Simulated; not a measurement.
## MgNi3C (Pm-3m): the cell at rest

It takes space group Pm-3m (No. 221, cubic). Conventional cell: a = 3.772 Å, b = 3.772 Å, c = 3.772 Å, α = 90.00°, β = 90.00°, γ = 90.00°. Mg has 12 Ni at 2.67 Å nearest. Ni has 2 C at 1.89 Å and 8 Ni at 2.67 Å and 4 Mg at 2.67 Å nearest. Nearest to C lie 6 Ni at 1.89 Å. Farther neighbours are not listed.

- method: DFT PBEsol, scalar-relativistic, plane waves, PAW; PAW set soft_1
- program: unnamed code
- settings of one run: cutoff 420 eV, 12×12×12 k-mesh, Methfessel-Paxton occupations, smearing width 0.2 eV, PAW set soft 1
- cost: 3 runs, 19 s in all on 4 threads of Arm Neoverse V2, shared host (the runs of this entry)
- notes: This run has no spin polarisation, although Ni can carry a moment. The runs are without spin polarisation, although Ni often carries a moment. The PAW files were made for PBE and serve the other functionals too.
- space group after relaxation (within 0.01 Å): Pm-3m
- lattice constant a: 3.772 Å
- lattice constant b: 3.772 Å
- lattice constant c: 3.772 Å
- volume per atom: 10.7 Å³

The forces vanish by symmetry and the pressure is 0.000 GPa, within the tolerances set. The cell now holds 10.73 Å³/atom. The relaxation keeps the symmetry of its start, so it says nothing on stability against lower symmetry.

[Hosts, paths, dates, database ids (printed as entryN), source tags and the programs' standing remarks are cut or masked in the printed files.]
